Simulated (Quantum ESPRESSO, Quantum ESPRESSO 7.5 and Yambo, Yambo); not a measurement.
# Excitons of GaN (F-43m) on ever denser meshes

Wanted: excitons and ε₂ of GaN (F-43m), with cost.

Program: Quantum ESPRESSO 7.5 and Yambo 5.3.0. Level of theory: PBE and many-body steps on it, plane waves. Results are calculated unless marked as measured.

## (1) The starting structure

The structure is cubic, space group F-43m (No. 216). The conventional cell has a = 4.507 Å, b = 4.507 Å, c = 4.507 Å, α = 90.00°, β = 90.00°, γ = 90.00°. Nearest to Ga lie 4 N at 1.95 Å. Nearest to N lie 4 Ga at 1.95 Å. Farther neighbours and most contacts between anions are not listed.

As a file:

```cif
data_structure
_symmetry_space_group_name_H-M 'F-43m'
_symmetry_Int_Tables_number 216
_cell_length_a 4.5070
_cell_length_b 4.5070
_cell_length_c 4.5070
_cell_angle_alpha 90.000
_cell_angle_beta 90.000
_cell_angle_gamma 90.000
_cell_volume 91.55
loop_
_atom_site_label
_atom_site_type_symbol
_atom_site_symmetry_multiplicity
_atom_site_Wyckoff_symbol
_atom_site_fract_x
_atom_site_fract_y
_atom_site_fract_z
_atom_site_occupancy
Ga1 Ga 4 a 0.00000 0.00000 0.00000 1
N1 N 4 c 0.25000 0.25000 0.25000 1
```

The cell and positions are those that the Materials Project relaxed with its own functionals (PBE, PBE+U or r2SCAN), kept fixed. This is not the form that GaN usually takes at ambient conditions.

## (2) Empty states on the mesh, 6×6×6 mesh, 60 bands

This step: Quantum ESPRESSO 7.5; DFT, PBE, plane waves, norm-conserving pseudopotentials.

The sums over transitions need many empty states on a uniform mesh; this step solves for them.

File pw.in:

```
&control
  calculation = 'nscf'
  prefix = 'x'
  outdir = 'o'
  pseudo_dir = 'pseudo'
/
&system
  ibrav = 0
  nat = 2
  ntyp = 2
  ecutwfc = 72.0
  nbnd = 60
  force_symmorphic = .true.
/
&electrons
  conv_thr = 1e-9
  electron_maxstep = 80
  diago_full_acc = .true.
  diago_thr_init = 5e-6
/
ATOMIC_SPECIES
  Ga 69.723 Ga.upf
  N 14.007 N.upf
CELL_PARAMETERS angstrom
  0.0000000000 2.2535006075 2.2535006075
  2.2535006075 0.0000000000 2.2535006075
  2.2535006075 2.2535006075 0.0000000000
ATOMIC_POSITIONS crystal
  Ga 0.0000000000 0.0000000000 0.0000000000
  N 0.7500000000 0.7500000000 0.7500000000
K_POINTS automatic
  6 6 6 0 0 0
```

On the command line:

```sh
> OMP_NUM_THREADS=1 mpirun -n 4 pw.x -nk 4 -in pw.in > pw.out
```

The log of the run:

```text
Program PWSCF v.7.5 starts

     This program is part of the open-source Quantum ESPRESSO suite
     for quantum simulation of materials; please cite
         "P. Giannozzi et al., J. Phys.:Condens. Matter 21 395502 (2009);
         "P. Giannozzi et al., J. Phys.:Condens. Matter 29 465901 (2017);
         "P. Giannozzi et al., J. Chem. Phys. 152 154105 (2020);
     in publications or presentations arising from this work. More details at

     Atomic positions and unit cell read from directory:
     o/x.save/

     Message from routine setup:
[...]
k = 0.2357 0.2357-0.2357 (  1609 PWs)   bands (ev):

[...]
74.4030  74.4030  76.7997  78.2346  78.2346  80.6747  80.6747  83.8270
    86.2466  86.2466  87.0632  91.7517  91.7517  93.9197  96.2901  96.2901
    97.0218  97.9756  97.9756  98.8463

          k =-0.3536-0.3536 0.3536 (  1568 PWs)   bands (ev):

     [... further k-points ...]

     highest occupied, lowest unoccupied level (ev):    10.5902   12.3489

     XML data file, pseudopotentials, collected wavefunctions

=------------------------------------------------------------------------------=
   JOB DONE.
=------------------------------------------------------------------------------=
```

Run time: 3.8 s. Hardware: 4 MPI ranks of Arm Neoverse V1, shared host; peak memory 0.19 GiB; 15 s of CPU time.

This step gave:

| Property | Result |
| --- | --- |
| gap | 1.759 eV |
| k of the valence top | 0, 0, 0 |
| k of the conduction bottom | 0, 0, 0 |
| least direct gap | 1.759 eV |
| k points computed | 16 |
| lowest point of the top converged band, above the valence top | 77.5441 eV |

On this mesh the gap is 1.759 eV.

The density comes from a self-consistent run that is not shown.

## (3) Conversion and set-up

This step: Yambo 5.3.0; conversion and set-up on PBE, plane waves, norm-conserving pseudopotentials.

The states are converted to the many-body program's format and the q mesh is built.

On the command line:

```sh
> (cd o/x.save; p2y > p2y.log; mv SAVE ../..); yambo > setup.log
```

The log of the run:

```text
 Yambo, version 5.3.0

 [02] CORE Variables Setup
 =========================

  [02.01] Unit cells
  ==================

  Cell kind             :  FCC
  Atoms in the cell     :  Ga  N
  number of Ga atoms    :  1
  number of N  atoms    :  1

  List of atomic masses
  Mass of Ga    :  69.72300
  Mass of N     :  14.00700

  List of atomic coordinates    : [cc]
  Ga1       :  0.000000  0.000000  0.000000  order 1
  N1       :  6.387748  6.387748  6.387748  order 2

  Alat factors          :  4.258499  4.258499  4.258499 [a.u.]
  Direct lattice volume :  154.4542 [a.u.]
[...]
Q [ 1]         [rlu]:  0.000000  0.000000  0.000000
 Q [ 2]         [rlu]:  0.28534E-17  0.28534E-17  0.16667
 Q [ 3]         [rlu]:  0.57068E-17  0.57068E-17  0.33333
[...]
Q [ 8]         [rlu]: -0.21514E-16  0.16667     -0.33333
 Q [ 9]         [rlu]:  0.32371E-17  0.16667     -0.16667
 Q [10]         [rlu]: -0.57063E-17  0.33333      0.33333
     [... 4 further rows ...]
 Q [15]         [rlu]:  0.166667  0.333333 -0.333333
 Q [16]         [rlu]:  0.166667 -0.500000 -0.333333

  [03.01] X indexes
  =================

   [03.01.01] Sigma indexes
   ========================

 [06] Game Over & Game summary
```

Hardware: 1 MPI rank.

## (4) Screening and self-energy, 6×6×6 mesh, 60 bands, screening to 129.3 eV

Now the one-shot GW correction: screening in the RPA, then the self-energy of the levels asked for.

This step: G0W0 on PBE, plane waves, norm-conserving pseudopotentials.

File gw1.in:

```
HF_and_locXC
gw0
dyson
ppa
em1d
rim_cut
RandQpts= 1000000
RandGvec= 1 RL
EXXRLvcs= 72 Ry
VXCRLvcs= 288 Ry
Chimod= "HARTREE"
% BndsRnXp
 1 | 60 |
%
NGsBlkXp= 9.5 Ry
% LongDrXp
 1 | 1 | 1 |
%
% GbndRnge
 1 | 60 |
%
DysSolver= "n"
ExtendOut
PPAPntXp= 27.21138 eV
% QPkrange
 1 | 16 | 7 | 14 |
%
```

On the command line:

```sh
> OMP_NUM_THREADS=1 mpirun -n 4 yambo -F gw1.in -J gw1 -C gw1 > gw1.log
```

The log of the run:

```text
 Yambo, version 5.3.0

 [02] CORE Variables Setup
 =========================

  [... cell, symmetries and grids as in the set-up ...]

  [02.05] Energies & Occupations
  ==============================

  [X] === General ===
  [X] Electronic Temperature                        :  0.000000  0.000000 [eV K]
  [X] Bosonic    Temperature                        :  0.000000  0.000000 [eV K]
  [X] Finite Temperature mode                       : no
  [X] El. density                                   :  0.78645E+24 [cm-3]
[...]
Sx RL components                                 :  1687

   QP @ state[ 1 ] K range                          :   1  16
   QP @ state[ 1 ] b range                          :   7  14
   GF energies kind                                 : Perdew, Burke & Ernzerhof(X)+Perdew, Burke & Ernzerhof(C)
   GF WF`s kind                                     : Perdew, Burke & Ernzerhof(X)+Perdew, Burke & Ernzerhof(C)
   Xs energies kind                                 : Perdew, Burke & Ernzerhof(X)+Perdew, Burke & Ernzerhof(C)
   Xs WF`s kind                                     : Perdew, Burke & Ernzerhof(X)+Perdew, Burke & Ernzerhof(C)

 [11] Game Over & Game summary
```

This step gave:

| Property | Result |
| --- | --- |
| G0W0 gap on the mesh | 2.018 eV |
| starting gap on the mesh | 1.759 eV |
| k of the valence top | 0, 0, 0 |
| k of the conduction bottom | 0, 0, 0 |
| least direct G0W0 gap on the computed points | 2.018 eV |

The gap on the mesh goes from 1.76 eV to 2.02 eV, a correction of +0.26 eV.

The gap opens by 0.260 eV; the next steps shift the empty bands rigidly by 0.260 eV.

## (5) Excitons

Optical absorption needs the electron-hole interaction, solved here in a basis of vertical transitions on the mesh.

This step: Bethe-Salpeter equation on PBE with a scissors shift, plane waves, norm-conserving pseudopotentials.

File bse3.in:

```
optics
bss
bse
em1s
dipoles
rim_cut
RandQpts= 1000000
RandGvec= 1 RL
Chimod= "HARTREE"
BSKmod= "SEX"
BSEmod= "resonant"
BSSmod= "d"
BSENGexx= 30 Ry
BSENGBlk= 6 Ry
% BSEQptR
 1 | 1 |
%
% BSEBands
 7 | 14 |
%
% BEnRange
 0 | 7 | eV
%
% BDmRange
 0.1 | 0.1 | eV
%
BEnSteps= 141
% BLongDir
 1 | 0 | 0 |
%
% BndsRnXs
 1 | 33 |
%
NGsBlkXs= 6 Ry
% LongDrXs
 1 | 1 | 1 |
%
% KfnQP_E
 0.26 | 1.0 | 1.0 |
%
WRbsWF
```

On the command line:

```sh
> OMP_NUM_THREADS=1 mpirun -n 4 yambo -F bse3.in -J bse3 -C bse3 > bse3.log
```

The log of the run:

```text
 Yambo, version 5.3.0

 [02] CORE Variables Setup
 =========================

  [... cell, symmetries and grids as in the set-up ...]

  [02.05] Energies & Occupations
  ==============================

  [X] === General ===
  [X] Electronic Temperature                        :  0.000000  0.000000 [eV K]
  [X] Bosonic    Temperature                        :  0.000000  0.000000 [eV K]
  [X] Finite Temperature mode                       : no
  [X] El. density                                   :  0.78645E+24 [cm-3]
  [X] Fermi Level                                   :  10.59023 [eV]

  [X] === Gaps and Widths ===
  [X] Conduction Band Min                           :  1.758709 [eV]
  [X] Valence Band Max                              :  0.000000 [eV]
  [X] Filled Bands                                  :   9
  [X] Empty Bands                                   :   10   60
  [X] Direct Gap                                    :  1.758709 [eV]
  [X] Direct Gap localized at k                     :  1
  [X] Indirect Gap                                  :  1.758709 [eV]
  [X] Indirect Gap between kpts                     :  1  1
  [X] Last valence band width                       :  3.415581 [eV]
  [X] 1st conduction band width                     :  4.786272 [eV]

 [03] Transferred momenta grid and indexing
 ==========================================

 [BZ sampling] Q-grid is User defined and/or read from the database

 IBZ Q-points                                      :  16
 BZ  Q-points                                      :  216

 K/Q-points units:
 rlu = crystal or reduced units; cc = cartesian coordinates; iku = interal k-units

 Q [ 1]         [rlu]:  0.000000  0.000000  0.000000
 Q [ 2]         [rlu]:  0.28534E-17  0.28534E-17  0.16667
 Q [ 3]         [rlu]:  0.57068E-17  0.57068E-17  0.33333
 Q [ 4]         [rlu]: -0.21514E-16 -0.21514E-16 -0.50000
 Q [ 5]         [rlu]: -0.28532E-17  0.16667      0.16667
 Q [ 6]         [rlu]: -0.16186E-17  0.16667      0.33333
 Q [ 7]         [rlu]: -0.41609E-17  0.16667      0.50000
 Q [ 8]         [rlu]: -0.21514E-16  0.16667     -0.33333
 Q [ 9]         [rlu]:  0.32371E-17  0.16667     -0.16667
 Q [10]         [rlu]: -0.57063E-17  0.33333      0.33333
     [... 4 further rows ...]
 Q [15]         [rlu]:  0.166667  0.333333 -0.333333
 Q [16]         [rlu]:  0.166667 -0.500000 -0.333333

  [03.01] X + BSE indexes
  =======================

   [03.01.01] Sigma indexes
   ========================

 [04] Coloumb potential Random Integration (RIM)
 ===============================================

  [04.01] RIM initialization
  ==========================

  * Diagonal components only detected *

  8 x (sBL volume)        :  0.059481 [a.u.]
  sBZ random points       :  1000000
  Points outside the sBZ  :   7996195
  RL volume               :  1.605979 [a.u.]
  Integrated volume       :  1.606744 [a.u.]

  [04.02] RIM integrals
  =====================

  Gamma point sphere radius             :  0.070807 [a.u.]
  Points outside the sphere             :   799659
  [Int_sBZ(q=0) 1/q^2]*(Vol_sBZ)^(-1/3) =:  7.764404
                                 should be <:  7.795600

  Summary of Coulomb integrals for non-metallic bands |Q|[au] RIM/Bare

  Q [1] 0.100000E-4 0.995998 * Q [2] 0.212962 1.064319
  Q [5] 0.245908 1.063520 * Q [9] 0.347766 1.026772
  Q [6] 0.407792 1.019084 * Q [3] 0.425925 1.016617
  Q [10] 0.491815 1.013507 * Q [8] 0.535943 1.011324
  Q [14] 0.549866 1.010344 * Q [7] 0.602348 1.008581
  Q [11] 0.638887 1.007858 * Q [4] 0.638887 1.008039
  Q [12] 0.695532 1.006949 * Q [15] 0.727405 1.006369
  Q [13] 0.737723 1.006174 * Q [16] 0.777628 1.005499

 [WARNING] [Xs] User bands 1-33 break level degeneracy

 [05] External/Internal QP corrections
 =====================================

 [QP_apply] Action to be applied: USER defined scissor

  [05.01]  QP corrections report
  ==============================

  [K+QP] === General ===
  [K+QP] Electronic Temperature                     :  0.000000  0.000000 [eV K]
[...]
[K+QP] Filled Bands                               :   9
  [K+QP] Empty Bands                                :   10   60
  [K+QP] Direct Gap                                 :  2.018709 [eV]
  [K+QP] Direct Gap localized at k                  :  1
  [K+QP] Indirect Gap                               :  2.018709 [eV]
  [K+QP] Indirect Gap between kpts                  :  1  1
  [K+QP] Last valence band width                    :  3.415581 [eV]
  [K+QP] 1st conduction band width                  :  4.786272 [eV]

  [coarse-grid] Minimum Bare Gap        [ev]:  1.758709
  [coarse-grid] Minimum Gap Correction  [ev]:  0.260000

  Eqp @ K [ 1]
   -15.9056     -13.5663     -13.5663     -13.5663     -13.2602     -13.2602    -0.126077E-7 -0.756754E-8
    0.00000   2.01871  10.61605  10.61605  10.61605  17.87427  19.10045  19.10045
   19.10045  20.05574  20.05574  22.97404  33.06200  33.06200  33.06200  46.13056
  Eqp @ K [ 2]
  -15.62923 -13.53258 -13.53258 -13.43092 -13.26061 -13.26061  -2.27377  -0.26927
   -0.26927   3.62150   9.56123  10.96839  10.96839  17.06722  17.14869  17.14869
   20.80868  23.69129  23.69129  26.51585  31.31640  32.44219  32.44219  40.10800
  Eqp @ K [ 3]
[...]
Eqp @ K [ 4]
[...]
Eqp @ K [ 5]
[...]
Eqp @ K [ 6]
[...]
Eqp @ K [ 7]
[...]
Eqp @ K [ 8]
[...]
Eqp @ K [ 9]
[...]
-2.69033   3.64234   6.95387  11.97587  14.22103  14.22103  21.98581  25.15390
     [... 5 further rows ...]
   -3.41558   5.58127   8.18918  11.58713  11.64466  15.02833  20.87730  23.23798
   24.79379  27.38896  29.88953  30.81475  31.11506  32.04849  34.27463  38.33153

 [06] Dipoles
 ============

  [06.01] Setup: observables and procedures
  =========================================

  [WARNING] [r,Vnl^pseudo] included in position and velocity dipoles.

  [WARNING] In case H contains other non local terms, these are neglected

 [07] Static Dielectric Matrix
 =============================

 [WR./bse3//ndb.em1s]------------------------------------------------------------
  Brillouin Zone Q/K grids (IBZ/BZ)                :   16  216   16  216
  RL vectors                                       :  2109 [WF]
  Coulomb cutoff potential                         : none
  Electronic Temperature                           :  0.000000 [K]
  Bosonic    Temperature                           :  0.000000 [K]
  Static diel. fun.  energies                      : Perdew, Burke & Ernzerhof(X)+Perdew, Burke & Ernzerhof(C)
  wavefunctions                                    : Perdew, Burke & Ernzerhof(X)+Perdew, Burke & Ernzerhof(C)
  Global Gauge                                     : length
  X matrix size                                    :   59
  X band range                                     :    1   33
  X e/h energy range                               : -1.000000 -1.000000 [eV]
  X Time ordering                                  : T
  X Hxc Kernel                                     : HARTREE
  X Drude frequency                                :  0.000000  0.000000
  X poles                                          :  100.0000 [o/o]
  RL vectors in the sum                            :  2109
  [r,Vnl] included                                 : yes
  Field direction                                  :  0.577350E-5  0.577350E-5  0.577350E-5
  BZ energy Double Grid                            : no
  BZ energy DbGd points                            : 0
  BZ Q point size factor                           : -1.000000
  X Optical Averaged directions                    : none

 [08] Bethe Salpeter Equation driver
 ===================================

  [08.01] Bethe Salpeter Equation @q1
  ===================================

   [08.01.01] Transition pre-analysis @q1
   ======================================

   [08.01.02] Transition Groups build-up @q1
   =========================================

   [BSK] Transition groups (total):   32
   [BSK] Size (resonant):   3240
   [BSK]         (total):   3240
   [BSK] N. of matrices :  1

   [08.01.03] Loading Dipoles @q1
   ==============================

   [08.01.04] Independent Particles properties @q1
   ===============================================

   ==========================================================

   [BSE] Exchange components :   459
   [BSE] Correlation components :   59  259

    [08.01.05.01] Screened interaction header I/O
    =============================================

    [08.01.05.02] Main kernel loop
    ==============================

    [08.01.05.03] Wave-Function Phases
    ==================================

    [BSE] WF phases found       :  67.43164 [o/o]

   [08.01.06] BSE solver(s) @q1
   ============================

   [08.01.07] Diago Solver @q1
   ===========================

 [11] Game Over & Game summary
```

This step gave:

```
transitions in the window                                      : 3240
direct gap of the transition levels                            : 2.019 eV
lowest state                                                   : 1.695 eV
first strong exciton (over a fiftieth of the strongest listed) : 1.695 eV
binding of the lowest state below the direct gap               : 0.3241 eV
Coulomb term of one mesh cell                                  : 0.3666 eV
```

The binding is 0.88 times the screened Coulomb term of one mesh cell (0.37 eV), so it is not shown settled.

The lowest state lies at 1.695 eV, 0.324 eV under the direct gap.

Lines within 3 meV are set at the lowest of them, and the highest group, which the list may cut short, is left out. Lines of the exciton spectrum (strongest = 100):

```
position (eV)  lines merged  strength, relative
        1.695             3                  66
        3.491             3                 100
        3.547             3                 0.0
        3.558             2                 0.0
        3.593             8                 0.0
        4.573             3                  33
```

The ε₂ has structure finer than the step of the table below, so its rows give means over 0.2 eV, whole bins alone (the curve runs from 0 to 7 eV). Peaks (eV: height): BSE 1.70: 10.3, 3.50: 15.5, 4.60: 6.00, 5.05: 18.2, 6.20: 16.3, 6.70: 16.4; no electron-hole interaction 2.00: 7.79, 3.90: 10.3, 4.90: 3.46, 5.50: 11.6, 5.90: 5.13, 6.65: 12.7.

Field along x; broadening 0.1 eV; transition window only. Limits: finite bands, cutoff and mesh; exchange with frozen shells missing; no spin-orbit coupling; exciton not shown settled in the k mesh. The ε₂ by photon energy; means over each step:

```
photon energy (eV)     BSE  no electron-hole interaction
               0.2  0.0936                        0.0575
               0.4   0.113                        0.0662
               0.6   0.142                        0.0781
               0.8   0.190                        0.0953
               1.0   0.281                         0.122
               1.2   0.494                         0.169
               1.4    1.25                         0.263
               1.6    5.89                         0.516
               1.8    5.57                          1.68
               2.0    1.24                          6.19
               2.2   0.572                          2.31
               2.4   0.423                         0.653
               2.6   0.418                         0.360
               2.8   0.520                         0.286
               3.0   0.830                         0.289
               3.2    2.00                         0.359
               3.4    9.19                         0.568
               3.6    8.24                          1.35
               3.8    1.95                          6.15
               4.0    1.07                          5.48
               4.2    1.10                          1.31
               4.4    2.36                         0.728
               4.6    5.13                         0.781
               4.8    3.89                          1.94
               5.0    12.8                          2.64
               5.2    10.0                          2.05
               5.4    4.19                          7.12
               5.6    5.57                          6.79
               5.8    5.55                          3.91
               6.0    12.3                          3.32
               6.2    13.7                          2.59
               6.4    5.87                          4.16
               6.6    9.22                          9.53
               6.8    13.2                          7.49
```

(Part 1 of 4 ends here.)

[Paths, hosts, dates, memory and timing lines, banners, echoed tables and standing remarks are left out of the program output.]

[Logs are printed without paths, hosts, clocks, repeated set-up lines and the standing remarks that a program may print on its own settings, such as how far it seeks lower states.]

[Runs of the session that timed out or met a known fault of the program may be left out.]

[Hosts, paths, dates, database ids (printed as entryN), source tags and the programs' standing remarks are cut or masked in the printed files.]
